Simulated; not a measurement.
# As_O-Ir_Al (−1) in a 80-atom cell of Al2O3 (R-3c)

One charge state (−1) of a complex in Al2O3 (R-3c), run in a cell of 80 host atoms with 1 O and 1 Al taken out and 1 As and 1 Ir put in.

Method: plane-wave PAW DFT, PBEsol; relaxation and single points of a defect supercell at fixed charge in a uniform background.

### Step 1. Set-up

The cell holds 80 atoms: 31 Al, 1 Ir, 47 O and 1 As. Cell: a = 10.278 Å, b = 10.278 Å, c = 10.278 Å, α = 55.3°, β = 55.3°, γ = 55.3°. It derives from Al2O3 (space group R-3c). Nearest the centre at fractional (0.526, 0.352, 0.449): Ir2 at 0.93 Å, As49 at 0.93 Å, O18 at 2.13 Å, O47 at 2.19 Å, Al53 at 2.24 Å, O20 at 2.24 Å, O26 at 2.24 Å, Al41 at 2.47 Å. The cell carries charge −1.

Known beforehand: the electronic dielectric constant, (3.29, 3.29, 3.26), and the static one, (9.66, 9.66, 11.75), from a response run on this crystal (DFPT, PBEsol) at that run's own cell.

The cell's shortest repeat is 9.5 Å.

### Step 2. Relaxing the atoms, PBEsol

Each atom starts 0.05 Å or so off its site in a random direction. Forces are taken at one point at (¼, ¼, ¼). The cell holds 1 electron more than the neutral one, with a uniform background that keeps it neutral on the whole.

The input, qm1.relax/input.yaml:

```yaml
crystal:
  lattice:
    - [4.77330533, 2.75586912, 8.67524507]
    - [-4.77330533, 2.75586912, 8.67524507]
    - [0.0, -5.51173823, 8.67524507]
  atoms:
    - { symbol: Al, position: [0.3239766, 0.3239766, 0.3239766] }
    - { symbol: Ir, position: [0.4260234, 0.4260234, 0.4260234] }
    - { symbol: Al, position: [0.0739766, 0.0739766, 0.0739766] }
    - { symbol: Al, position: [0.1760234, 0.1760234, 0.1760234] }
    - { symbol: O, position: [0.22208415, 0.02791585, 0.375] }
    - { symbol: O, position: [0.47208415, 0.125, 0.27791585] }
    - { symbol: O, position: [0.02791585, 0.375, 0.22208415] }
    - { symbol: O, position: [0.375, 0.22208415, 0.02791585] }
    - { symbol: O, position: [0.125, 0.27791585, 0.47208415] }
    - { symbol: O, position: [0.27791585, 0.47208415, 0.125] }
    - { symbol: Al, position: [0.3239766, 0.3239766, 0.8239766] }
    - { symbol: Al, position: [0.4260234, 0.4260234, 0.9260234] }
    - { symbol: Al, position: [0.0739766, 0.0739766, 0.5739766] }
    - { symbol: Al, position: [0.1760234, 0.1760234, 0.6760234] }
    - { symbol: O, position: [0.22208415, 0.02791585, 0.875] }
    - { symbol: O, position: [0.47208415, 0.125, 0.77791585] }
    - { symbol: O, position: [0.02791585, 0.375, 0.72208415] }
    - { symbol: O, position: [0.375, 0.22208415, 0.52791585] }
    - { symbol: O, position: [0.125, 0.27791585, 0.97208415] }
    - { symbol: O, position: [0.27791585, 0.47208415, 0.625] }
    - { symbol: Al, position: [0.3239766, 0.8239766, 0.3239766] }
    - { symbol: Al, position: [0.4260234, 0.9260234, 0.4260234] }
    - { symbol: Al, position: [0.0739766, 0.5739766, 0.0739766] }
    - { symbol: Al, position: [0.1760234, 0.6760234, 0.1760234] }
    - { symbol: O, position: [0.22208415, 0.52791585, 0.375] }
    - { symbol: O, position: [0.47208415, 0.625, 0.27791585] }
    - { symbol: O, position: [0.02791585, 0.875, 0.22208415] }
    - { symbol: O, position: [0.375, 0.72208415, 0.02791585] }
    - { symbol: O, position: [0.125, 0.77791585, 0.47208415] }
    - { symbol: O, position: [0.27791585, 0.97208415, 0.125] }
    - { symbol: Al, position: [0.3239766, 0.8239766, 0.8239766] }
    - { symbol: Al, position: [0.4260234, 0.9260234, 0.9260234] }
    - { symbol: Al, position: [0.0739766, 0.5739766, 0.5739766] }
    - { symbol: Al, position: [0.1760234, 0.6760234, 0.6760234] }
    - { symbol: O, position: [0.22208415, 0.52791585, 0.875] }
    - { symbol: O, position: [0.47208415, 0.625, 0.77791585] }
    - { symbol: O, position: [0.02791585, 0.875, 0.72208415] }
    - { symbol: O, position: [0.375, 0.72208415, 0.52791585] }
    - { symbol: O, position: [0.125, 0.77791585, 0.97208415] }
    - { symbol: O, position: [0.27791585, 0.97208415, 0.625] }
    - { symbol: Al, position: [0.8239766, 0.3239766, 0.3239766] }
    - { symbol: Al, position: [0.9260234, 0.4260234, 0.4260234] }
    - { symbol: Al, position: [0.5739766, 0.0739766, 0.0739766] }
    - { symbol: Al, position: [0.6760234, 0.1760234, 0.1760234] }
    - { symbol: O, position: [0.72208415, 0.02791585, 0.375] }
    - { symbol: O, position: [0.97208415, 0.125, 0.27791585] }
    - { symbol: O, position: [0.52791585, 0.375, 0.22208415] }
    - { symbol: O, position: [0.875, 0.22208415, 0.02791585] }
    - { symbol: As, position: [0.625, 0.27791585, 0.47208415] }
    - { symbol: O, position: [0.77791585, 0.47208415, 0.125] }
    - { symbol: Al, position: [0.8239766, 0.3239766, 0.8239766] }
    - { symbol: Al, position: [0.9260234, 0.4260234, 0.9260234] }
    - { symbol: Al, position: [0.5739766, 0.0739766, 0.5739766] }
    - { symbol: Al, position: [0.6760234, 0.1760234, 0.6760234] }
    - { symbol: O, position: [0.72208415, 0.02791585, 0.875] }
    - { symbol: O, position: [0.97208415, 0.125, 0.77791585] }
    - { symbol: O, position: [0.52791585, 0.375, 0.72208415] }
    - { symbol: O, position: [0.875, 0.22208415, 0.52791585] }
    - { symbol: O, position: [0.625, 0.27791585, 0.97208415] }
    - { symbol: O, position: [0.77791585, 0.47208415, 0.625] }
    - { symbol: Al, position: [0.8239766, 0.8239766, 0.3239766] }
    - { symbol: Al, position: [0.9260234, 0.9260234, 0.4260234] }
    - { symbol: Al, position: [0.5739766, 0.5739766, 0.0739766] }
    - { symbol: Al, position: [0.6760234, 0.6760234, 0.1760234] }
    - { symbol: O, position: [0.72208415, 0.52791585, 0.375] }
    - { symbol: O, position: [0.97208415, 0.625, 0.27791585] }
    - { symbol: O, position: [0.52791585, 0.875, 0.22208415] }
    - { symbol: O, position: [0.875, 0.72208415, 0.02791585] }
    - { symbol: O, position: [0.625, 0.77791585, 0.47208415] }
    - { symbol: O, position: [0.77791585, 0.97208415, 0.125] }
    - { symbol: Al, position: [0.8239766, 0.8239766, 0.8239766] }
    - { symbol: Al, position: [0.9260234, 0.9260234, 0.9260234] }
    - { symbol: Al, position: [0.5739766, 0.5739766, 0.5739766] }
    - { symbol: Al, position: [0.6760234, 0.6760234, 0.6760234] }
    - { symbol: O, position: [0.72208415, 0.52791585, 0.875] }
    - { symbol: O, position: [0.97208415, 0.625, 0.77791585] }
    - { symbol: O, position: [0.52791585, 0.875, 0.72208415] }
    - { symbol: O, position: [0.875, 0.72208415, 0.52791585] }
    - { symbol: O, position: [0.625, 0.77791585, 0.97208415] }
    - { symbol: O, position: [0.77791585, 0.97208415, 0.625] }
  host:
    repeats: [2, 2, 2]
    atoms:
      - { symbol: Al, position: [0.6479532, 0.6479532, 0.6479532] }
      - { symbol: Al, position: [0.8520468, 0.8520468, 0.8520468] }
      # ... 8 more atoms of the perfect host
total_charge: -1
basis:
  ecutwfc: 420
  xc_grid: 2
hamiltonian:
  xc: pbesol
  pseudopotentials: { kind: paw, paw: { folder: soft_1 }, xc_functional: pbe }
kpoints:
  mp_grid: { grid: [1, 1, 1], shift: [0.25, 0.25, 0.25] }
scf:
  occupations: { method: fixed }
  max_iter: 60
output:
  forces: true
  charged_corrections:
    epsilon: [3.29, 3.29, 3.26]
    static_epsilon: [9.66, 9.66, 11.75]
    defect_position: [0.525512, 0.35197, 0.449054]
relax:
  f_tol: 0.02
  max_steps: 80
  random_displacement: { amplitude: 0.05, seed: 9813 }
checkpoint:
  write: "../qm1.relax.run"
  compress: false
  write_wavefunctions: true
  write_every: 100000
```

Launch:

```sh
dft run input.yaml --threads 4 --pin off --max-ram 7536MiB --backend cpu --events-out ev --progress --plain --runs-dir out
```

Numbers of over 12 decimals in the logs are rounded to 6 here.

The program printed:

```text
[... repeated set-up lines and file paths are left out, and long positions are rounded to six places ...]
Engine: dft, aarch64-unknown-linux-gnu
Pseudopotentials: kind: paw
Pseudopotential: Al, paw, valence charge 3, recommended cutoff 420 eV (normal), soft_1/Al.paw
Pseudopotential: Ir, paw, valence charge 17, recommended cutoff 420 eV (normal), soft_1/Ir.paw
Pseudopotential: O, paw, valence charge 6, recommended cutoff 420 eV (normal), soft_1/O.paw
Pseudopotential: As, paw, valence charge 15, recommended cutoff 420 eV (normal), soft_1/As.paw
Functional definition: PBEsol
  exchange = pbesol_x
  correlation = pbesol_c
Crystal: 80 atoms, lattice volume = 684.717 Å³
Basis set: ecut = 420 eV, 13355 PW (Γ), exchange–correlation on 144×144×144 points (8 copies of the dense FFT grid, shifted against one another)
Bands: 284, of which v1, the nominal top of the filled ones, is band 204 counted from 1 (203 counted from 0)
Symmetry: 1 space group operations
k-points: 1
Non-local potential: Al, projectors of the file, l = 0: 2, l = 1: 2, l = 2: 1
Non-local potential: Ir, projectors of the file, l = 0: 3, l = 1: 2, l = 2: 2, l = 3: 1
Non-local potential: O, projectors of the file, l = 0: 2, l = 1: 2, l = 2: 1
Non-local potential: As, projectors of the file, l = 0: 2, l = 1: 2, l = 2: 3, l = 3: 1
PAW form: soft (Blöchl's): semilocal exchange-correlation on the pseudo side does not see the compensation charge
PAW frozen core: Al, regenerated for the run's functional, and the local potential with it (the file was generated under x = pbe(κ = 0.804, μ = 0.219515), c = pbe(β = 0.066725))
PAW frozen core: Ir, regenerated for the run's functional, and the local potential with it (the file was generated under x = pbe(κ = 0.804, μ = 0.219515), c = pbe(β = 0.066725))
PAW frozen core: O, regenerated for the run's functional, and the local potential with it (the file was generated under x = pbe(κ = 0.804, μ = 0.219515), c = pbe(β = 0.066725))
PAW frozen core: As, regenerated for the run's functional, and the local potential with it (the file was generated under x = pbe(κ = 0.804, μ = 0.219515), c = pbe(β = 0.066725))
PAW one-centre angular grid: Al, 110 points (default); XC on 64 Gauss nodes
PAW one-centre angular grid: Ir, 590 points (default); XC on 64 Gauss nodes
PAW one-centre angular grid: O, 110 points (default); XC on 64 Gauss nodes
PAW one-centre angular grid: As, 590 points (default); XC on 64 Gauss nodes
Initial density: superposition of atomic densities (chi_scale 0.1, normalization cell, long waves kept (reshape's long-wave potential 0.87 eV rms))
Initial wavefunctions: pseudopotential atomic-orbital guess
Functional: x = pbesol(κ = 0.804, μ = 0.123457), c = pbesol(β = 0.046)
SCF iter   1: F=—  HF=-59360.068217 eV  |F-HF|=—  |Δ(HF+E_count)|=         —  Δρ=1.12e-1  dr2=1.33e2  ethr=3.10e-3  ⟨swp⟩=5.0  Hψ=872  notcnv=0  defer=77
preconditioner: auto → Resta (q_TF=auto, 2.503 Å⁻¹)  ε∞=3.5  [insulator: Δε(μ)=1.709 eV  Ē_g=17.851 eV  n_scr=174 (ndim 8)  ℏωp=28.0 eV  f_vac=0.000  ε∞_Penn≈3.5]
SCF iter   2: F=—  HF=-59324.611254 eV  |F-HF|=—  |Δ(HF+E_count)|=    3.55e1  Δρ=4.43e-2  dr2=1.79e1  ethr=3.10e-3  ⟨swp⟩=4.0  Hψ=513  notcnv=0  defer=77
SCF iter   3: F=—  HF=-59319.304086 eV  |F-HF|=—  |Δ(HF+E_count)|=    5.31e0  Δρ=1.86e-2  dr2=2.17e0  ethr=3.10e-3  ⟨swp⟩=3.0  Hψ=496  notcnv=0  defer=78
SCF iter   4: F=—  HF=-59318.810840 eV  |F-HF|=—  |Δ(HF+E_count)|=   4.93e-1  Δρ=6.12e-3  dr2=2.04e-1  ethr=5.32e-4  ⟨swp⟩=2.0  Hψ=495  notcnv=0  defer=78
SCF iter   5: F=—  HF=-59318.793825 eV  |F-HF|=—  |Δ(HF+E_count)|=   1.70e-2  Δρ=2.73e-3  dr2=3.21e-2  ethr=4.99e-5  ⟨swp⟩=3.0  Hψ=498  notcnv=0  defer=78
SCF iter   6: F=—  HF=-59318.791512 eV  |F-HF|=—  |Δ(HF+E_count)|=   2.31e-3  Δρ=5.21e-4  dr2=1.60e-3  ethr=7.88e-6  ⟨swp⟩=3.0  Hψ=376  notcnv=0  defer=78
SCF iter   7: F=—  HF=-59318.792371 eV  |F-HF|=—  |Δ(HF+E_count)|=   8.59e-4  Δρ=2.65e-4  dr2=4.23e-4  ethr=3.92e-7  ⟨swp⟩=2.0  Hψ=410  notcnv=0  defer=78
SCF iter   8: F=—  HF=-59318.792349 eV  |F-HF|=—  |Δ(HF+E_count)|=   2.25e-5  Δρ=7.43e-5  dr2=3.56e-5  ethr=1.04e-7  ⟨swp⟩=2.0  Hψ=410  notcnv=0  defer=78
SCF iter   9: F=-59318.792362 eV  HF=-59318.792364 eV  |F-HF|=1.74e-6  |Δ(HF+E_count)|=   1.50e-5  Δρ=2.69e-5  dr2=4.48e-6  ethr=2.45e-9  ⟨swp⟩=4.0  Hψ=826  notcnv=0
SCF 1 converged in 9 iterations: F = -59318.792362 eV  dr2 = 4.48e-6
  greatest PAW one-centre occupation: 1.007 electrons in one spin orbital (limit 2), on the Ir atom at site 1 (counted from 0), in its partial waves of l = 1
relax step   1: F+E_penalty+E_count = -59318.79236185 eV  Δ(F+E_penalty+E_count) = +0.000e0 eV  max|allowed force component| = 2.806e1 eV/Å  Δτ_max = 0.0000 Å  (9 SCF iters, dr2 threshold 1.00e-5 eV, accepted)
[... the SCF cycles and remarks between the steps are left out from here to the last step ...]
relax step   2: F+E_penalty+E_count = -59326.24255615 eV  Δ(F+E_penalty+E_count) = -7.450e0 eV  max|allowed force component| = 6.978e0 eV/Å  Δτ_max = 0.1948 Å  (6 SCF iters, dr2 threshold 1.00e-4 eV, accepted)
relax step   3: F+E_penalty+E_count = -59330.80152295 eV  Δ(F+E_penalty+E_count) = -4.559e0 eV  max|allowed force component| = 2.462e0 eV/Å  Δτ_max = 0.1960 Å  (7 SCF iters, dr2 threshold 1.00e-4 eV, accepted)
relax step   4: F+E_penalty+E_count = -59331.65841256 eV  Δ(F+E_penalty+E_count) = -8.569e-1 eV  max|allowed force component| = 5.730e-1 eV/Å  Δτ_max = 0.2000 Å  (6 SCF iters, dr2 threshold 1.00e-4 eV, accepted)
relax step   5: F+E_penalty+E_count = -59331.73971517 eV  Δ(F+E_penalty+E_count) = -8.130e-2 eV  max|allowed force component| = 2.451e-1 eV/Å  Δτ_max = 0.0352 Å  (5 SCF iters, dr2 threshold 2.05e-5 eV, accepted)
relax step   6: F+E_penalty+E_count = -59331.74786485 eV  Δ(F+E_penalty+E_count) = -8.150e-3 eV  max|allowed force component| = 9.402e-2 eV/Å  Δτ_max = 0.0127 Å  (5 SCF iters, dr2 threshold 3.76e-6 eV, accepted)
relax step   7: F+E_penalty+E_count = -59331.74854571 eV  Δ(F+E_penalty+E_count) = -6.809e-4 eV  max|allowed force component| = 1.618e-2 eV/Å  Δτ_max = 0.0031 Å  (4 SCF iters, dr2 threshold 1.30e-6 eV, accepted)
iter 1 solved again at ethr=2.01e-10 eV; its pass at ethr=3.10e-3 eV (dr2=8.19e-7 eV) is discarded
SCF iter   1: F=—  HF=-59331.748539 eV  |F-HF|=—  |Δ(HF+E_count)|=         —  Δρ=1.32e-5  dr2=8.18e-7  ethr=2.01e-10  ⟨swp⟩=1.0  Hψ=644  notcnv=0  defer=76
SCF iter   2: F=—  HF=-59331.748546 eV  |F-HF|=—  |Δ(HF+E_count)|=   6.55e-6  Δρ=6.67e-6  dr2=2.11e-7  ethr=2.01e-10  ⟨swp⟩=2.0  Hψ=356  notcnv=0  defer=76
SCF iter   3: F=-59331.748546 eV  HF=-59331.748546 eV  |F-HF|=3.10e-8  |Δ(HF+E_count)|=   2.54e-8  Δρ=3.13e-6  dr2=5.67e-8  ethr=2.45e-11  ⟨swp⟩=4.0  Hψ=708  notcnv=0
SCF 8 converged in 3 iterations: F = -59331.748546 eV  dr2 = 5.67e-8
relax step   8: F+E_penalty+E_count = -59331.74854594 eV  Δ(F+E_penalty+E_count) = -2.368e-7 eV  max|allowed force component| = 1.633e-2 eV/Å  Δτ_max = 0.0000 Å  (3 SCF iters, accepted)
NSCF: frozen V_eff on 1 k-points
the band table was solved once a step of the walk had ended and its energy, with any forces and stress, was formed, with the checks that follow a solve (1446 applications of the Hamiltonian). They found nothing against the state; [...]
SCF converged after 3 iterations
Free energy (F): -59331.748546 eV
Harris-Foulkes:  -59331.748546 eV  (|F-HF|=3.10e-8)
Internal energy: -59331.748546 eV  (E = F + TS)
E sigma→0 (E₀):  -59331.748546 eV
Fermi energy:    11.655149 eV
--- Per-component energies (eV) ---
  E_band       = 141.974312
  E_kinetic    = 9597.263584
  E_local      = -20096.578841  (includes V_loc(G=0)·N_el)
  E_nonlocal   = 2582.692928
  E_hartree    = 8146.992291
  E_xc         = -4892.682060
  E_vxc        = -5652.153765  (∫ρ·V_xc dr)
  E_paw        = -32674.312277  (= ΣΔE_a)
  E_vpaw       = -2583.269861  (= ΣTr[D̂ρ^β])
  E_aug_tail   = 0.037697  (compensation charges beyond the density's cutoff)
  E_ewald      = -21998.645489
  E_core_change = 3.483621  (= ΣΔE_core)
  E_smearing   = -0.000000  (= −TS)
  E_closure    = 0.000000  (closes the sum)
  E_deformation_potential = -19.203718  (in the stress; not in F)
  Σ components = -59331.748546   (vs F -59331.748546, Δ=0.00e0)
--- Forces (eV/Å), atoms counted from 1 ---
  atom   1  Al    -0.00587597     0.00172072     0.01632689
  atom   2  Ir     0.01300801    -0.00645662    -0.00045282
  [... 13 atoms left out ...]
  atom  16  O     -0.00132997    -0.00061977    -0.00084825
  [... 1 atom left out ...]
  atom  18  O     -0.00028420     0.00521585     0.00675938
  [... 1 atom left out ...]
  atom  20  O     -0.00046653     0.00682135    -0.00159959
  [... 5 atoms left out ...]
  atom  26  O      0.00299857     0.00210059     0.00282035
  [... 14 atoms left out ...]
  atom  41  Al    -0.00988899     0.00650090    -0.00365839
  [... 5 atoms left out ...]
  atom  47  O      0.00478230     0.00282987     0.00188724
  [... 1 atom left out ...]
  atom  49  As    -0.01464497     0.00530195     0.00164095
  [... 3 atoms left out ...]
  atom  53  Al     0.00326611    -0.00250516    -0.00069214
  atom  54  Al    -0.00237413     0.00541288    -0.00008735
  [... 26 atoms left out ...]
  max |Σ_I F_I| component: 4.31e-5 eV/Å
--- Charged-cell corrections in eV (Makov–Payne, q = -1.000 e, ε = [9.660, 9.660, 11.750]) ---
  F (periodic)     = -59331.748546  (uncorrected; the corrections below are reported, never added to it)
  E_corr1          = +0.228800  (monopole, q²α_M/2ε̄L, of the cell on which ε is isotropic)
  F Makov-Payne    = -59331.519746  (F + E_corr1; no measured alignment; for a localised charge, not one spread in a band: unchecked)
  no potential alignment in this run, which stands beside a crystal: run the host's input off dft write-host-input, and read the two finished runs by dft place-levels (neither reads a slab, a wire or a sheet, whose cell leaves a vacuum)
--- Band table (eV) ---
  k-point 0: bands = ["-80.8555", "-37.9404", "-37.8719", "-37.6308", [... 276 left out ...] "21.0983", "21.1407", "21.1886", "21.2510"]
--- Relaxed structure (8 steps of the walk, 8 accepted, 0 SCFs on fresh bases) ---
  F+E_penalty+E_count = -59331.74854594 eV   max|allowed force component| = 1.633e-2 eV/Å
  atoms:
    - { symbol: Al, position: [0.315567, 0.325603, 0.323468] }
    - { symbol: Ir, position: [0.395090, 0.442362, 0.416488] }
    [... 13 atoms left out ...]
    - { symbol: O, position: [0.465433, 0.116769, 0.792285] }
    [... 1 atom left out ...]
    - { symbol: O, position: [0.363635, 0.213896, 0.534965] }
    [... 1 atom left out ...]
    - { symbol: O, position: [0.261849, 0.475396, 0.640242] }
    [... 5 atoms left out ...]
    - { symbol: O, position: [0.472335, 0.643255, 0.261210] }
    [... 14 atoms left out ...]
    - { symbol: Al, position: [0.863839, 0.334670, 0.281692] }
    [... 5 atoms left out ...]
    - { symbol: O, position: [0.523181, 0.385009, 0.202860] }
    [... 1 atom left out ...]
    - { symbol: As, position: [0.636451, 0.284057, 0.454956] }
    [... 3 atoms left out ...]
    - { symbol: Al, position: [0.567883, 0.059080, 0.585422] }
    - { symbol: Al, position: [0.687910, 0.172086, 0.686609] }
    [... 26 atoms left out ...]
```

Wall time 57 s (4 threads of Arm Neoverse V2, shared host); peak memory 1.5 GiB; 3.5 min of CPU time.

Step by step:

| step | energy less that of the first step (eV) | largest force component (eV/Å) |
| --- | --- | --- |
| 1 | 0.0000 | 28.0563 |
| 2 | -7.4502 | 6.9781 |
| 3 | -12.0092 | 2.4618 |
| 4 | -12.8661 | 0.5730 |
| 5 | -12.9474 | 0.2451 |
| 6 | -12.9555 | 0.0940 |
| 7 | -12.9562 | 0.0162 |
| 8 | -12.9562 | 0.0163 |

The atoms that moved most (Å, from the sites as typed, ahead of the random displacement):

| atom | dx | dy | dz | length |
| --- | --- | --- | --- | --- |
| O25 | -0.301 | -0.122 | -0.295 | 0.439 |
| Al41 | 0.140 | 0.373 | 0.073 | 0.405 |
| Ir2 | -0.225 | 0.013 | -0.208 | 0.307 |
| O50 | -0.017 | 0.181 | 0.052 | 0.189 |
| O47 | -0.070 | 0.121 | -0.119 | 0.184 |
| Al54 | 0.076 | -0.036 | 0.163 | 0.183 |
| O26 | -0.085 | 0.144 | 0.017 | 0.168 |
| O58 | 0.073 | -0.002 | 0.136 | 0.154 |

The largest force component ends at 0.0163 eV/Å, within the tolerance of 0.02 eV/Å. The energy fell by 12.96 eV, counted from the randomly displaced start.

The atoms nearest to the centre after the run:

| atom | distance (Å) |
| --- | --- |
| As49 | 0.957 |
| Ir2 | 1.230 |
| O18 | 2.270 |
| O47 | 2.367 |
| Al53 | 2.371 |
| O20 | 2.384 |
| O26 | 2.399 |
| Al41 | 2.815 |
| Al54 | 2.856 |
| O16 | 2.862 |

(Part 1 of 2 ends here.)

[Logs are printed without paths, hosts, clocks, repeated set-up lines and the standing remarks that a program may print on its own settings, such as how far it seeks lower states.]

[Hosts, paths, dates, database ids (printed as entryN), source tags and the programs' standing remarks are cut or masked in the printed files.]

[A defect's name tells the site on which it was built; relaxed atoms can leave that site.]

[For some hosts the program warned that the k-mesh of the response run may be too coarse for force constants and the static dielectric constant; such warnings are not shown here.]
